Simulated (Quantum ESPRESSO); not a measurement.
# AlAs (F-43m): phonons by level of theory

Aim: how far do the phonons of AlAs (F-43m) hang on the functional and the potentials?

Main program and level: Quantum ESPRESSO 7.5; DFT LDA, scalar-relativistic, plane waves, GBRV ultrasoft pseudopotentials.

### Step 1. The starting structure

Symmetry: F-43m, No. 216, cubic system. The conventional cell has a = 5.661 Å, b = 5.661 Å, c = 5.661 Å, α = 90.00°, β = 90.00°, γ = 90.00°. Al has 4 As at 2.45 Å nearest. As has 4 Al at 2.45 Å nearest. Farther neighbours are not listed.

### Step 2. A first look

Before anything dear is run, a loose run with smearing shows whether this is a metal and how far the cell is from rest.

probe.in reads:

```
&CONTROL
  calculation = 'scf'
  prefix      = 'x'
  outdir      = './tmp'
  pseudo_dir  = './pseudo'
  tprnfor     = .true.
  tstress     = .true.
  verbosity   = 'high'
/
&SYSTEM
  ibrav       = 0
  nat         = 2
  ntyp        = 2
  ecutwfc     = 40.0
  ecutrho     = 240.0
  occupations = 'smearing'
  smearing    = 'gaussian'
  degauss     = 0.01
/
&ELECTRONS
  conv_thr         = 1.0d-07
  mixing_beta      = 0.7
  electron_maxstep = 100
/
ATOMIC_SPECIES
 Al     26.9815  Al.upf
 As     74.9216  As.upf
CELL_PARAMETERS angstrom
     0.000000000    2.830400000    2.830400000
     2.830400000    0.000000000    2.830400000
     2.830400000    2.830400000    0.000000000
ATOMIC_POSITIONS crystal
 Al     0.000000000   0.000000000   0.000000000
 As     0.250000000   0.250000000   0.250000000
K_POINTS automatic
 6 6 6 0 0 0
```

Run with:

```sh
$ OMP_NUM_THREADS=1 mpirun -n 4 pw.x -nk 4 -in probe.in > probe.out
```

Then come: relaxation; self-consistent run for the response; linear response at Γ; modes with the sum rule; modes along a direction of q (1 0 0); relaxing the cell and atoms, PBE, GBRV ultrasoft; self-consistent run for the response, PBE, GBRV ultrasoft; zone-centre response, PBE, GBRV ultrasoft; modes with the sum rule, PBE, GBRV ultrasoft; check by a frozen phonon, PBE, GBRV ultrasoft; modes along a direction of q (0 0 1); relaxing the cell and atoms, PBEsol, GBRV ultrasoft; ground state, PBEsol, GBRV ultrasoft; zone-centre response, PBEsol, GBRV ultrasoft; zone-centre analysis, PBEsol, GBRV ultrasoft; A frozen mode, PBEsol, GBRV ultrasoft; all levels side by side. Settings of the main run: cutoff 40 Ry, 8×8×8 k-mesh, fixed occupations, response threshold 1.00e-18, field response on, q point (0, 0, 0).

Q: Predict the highest optical zone-centre mode; and highest listed optical mode, LDA with GBRV ultrasoft.

Counted from their means, the levels span 5.2 % in volume and 3.8 % in the highest listed mode. Levels with a larger cell give a softer mode. At the LDA level the optical modes of AlAs (F-43m) at the zone centre (no LO-TO term) lie at 360 cm⁻¹. Along the directions run, the highest mode that the macroscopic field moves lies at 394 cm⁻¹.

```
volume per atom                                                                         : 22.4 Å³
gap on the k-mesh                                                                       : 1.31 eV
highest optical zone-centre mode (no LO-TO term)                                        : 360.1 cm⁻¹
highest mode moved by the LO-TO term (probably not converged in the k mesh)             : 393.9 cm⁻¹
mean high-frequency dielectric constant (probably not converged in the k mesh)          : 10.1
largest Born charge in size (third of the trace) (probably not converged in the k mesh) : 2.20 e
mean static dielectric constant (probably not converged in the k mesh)                  : 12.1
imaginary optical modes at the zone centre, first level (no q mesh in this session)     : none
highest listed optical mode, LDA with GBRV ultrasoft                                    : 360.1 cm⁻¹
highest listed optical mode, PBE with GBRV ultrasoft                                    : 346.5 cm⁻¹
highest listed optical mode, PBEsol with GBRV ultrasoft                                 : 354.4 cm⁻¹
```

Lattice motion raises the mean dielectric constant from 10.08 to 12.07. The Born charges miss their sum rule by 0.083 e, a sign that the k mesh or the cutoff is short for the field response. ε∞, the Born charges and what follows from them are probably not converged in the k mesh. The Lyddane-Sachs-Teller relation holds: (ωLO/ωTO)² is 1.20 and ε₀/ε∞ is 1.20. These are harmonic frequencies at zero temperature: anharmonic shifts and linewidths and thermal expansion are left out.

Measured cost of this study's runs, whether or not they are used above (AlAs, 2 atoms), on shared hosts:

| program | run | level | k-mesh | cutoff | hardware | runs | wall time |
| --- | --- | --- | --- | --- | --- | --- | --- |
| Quantum ESPRESSO's pw.x | SCF | LDA | 6×6×6 | 40 Ry | 4 MPI ranks of Arm Neoverse V1 | 1 | 1.7 s |
| Quantum ESPRESSO's pw.x | cell relaxation | LDA | 8×8×8 | 48 Ry | 4 MPI ranks of Arm Neoverse V1 | 1 | 15 s |
| Quantum ESPRESSO's pw.x | SCF | LDA | 8×8×8 | 40 Ry | 4 MPI ranks of Arm Neoverse V1 | 1 | 2.6 s |
| Quantum ESPRESSO's ph.x | phonons by linear response | LDA | 8×8×8 | 40 Ry | 4 MPI ranks of Arm Neoverse V1 | 1 | 26 s |
| Quantum ESPRESSO's dynmat.x | zone-centre modes, IR and Raman | LDA | 8×8×8 | 40 Ry | 1 thread of Arm Neoverse V1 | 2 | 0.45 to 0.46 s each |
| Quantum ESPRESSO's pw.x | cell relaxation | PBE | 8×8×8 | 48 Ry | 4 MPI ranks of Arm Neoverse V1 | 1 | 19 s |
| Quantum ESPRESSO's pw.x | SCF | PBE | 8×8×8 | 40 Ry | 4 MPI ranks of Arm Neoverse V1 | 2 | 3.1 to 4.9 s each |
| Quantum ESPRESSO's ph.x | phonons by linear response | PBE | 8×8×8 | 40 Ry | 4 MPI ranks of Arm Neoverse V1 | 1 | 30 s |
| Quantum ESPRESSO's dynmat.x | zone-centre modes, IR and Raman | PBE | 8×8×8 | 40 Ry | 1 thread of Arm Neoverse V1 | 2 | 0.45 to 0.46 s each |
| Quantum ESPRESSO's pw.x | cell relaxation | PBEsol | 8×8×8 | 48 Ry | 4 MPI ranks of Arm Neoverse V1 | 1 | 17 s |
| Quantum ESPRESSO's pw.x | SCF | PBEsol | 8×8×8 | 40 Ry | 4 MPI ranks of Arm Neoverse V1 | 2 | 3 to 4.6 s each |
| Quantum ESPRESSO's ph.x | phonons by linear response | PBEsol | 8×8×8 | 40 Ry | 4 MPI ranks of Arm Neoverse V1 | 1 | 28 s |
| Quantum ESPRESSO's dynmat.x | zone-centre modes, IR and Raman | PBEsol | 8×8×8 | 40 Ry | 1 thread of Arm Neoverse V1 | 1 | 0.45 s |

Each time is that of one step. Some steps read the files of earlier runs, which need not all be listed here.

[Host names and launcher messages were left out of these logs when they were recorded.]

[Logs are printed without paths, hosts, clocks, repeated set-up lines and the standing remarks that a program may print on its own settings, such as how far it seeks lower states.]

[Hosts, paths, dates, database ids (printed as entryN), source tags and the programs' standing remarks are cut or masked in the printed files.]
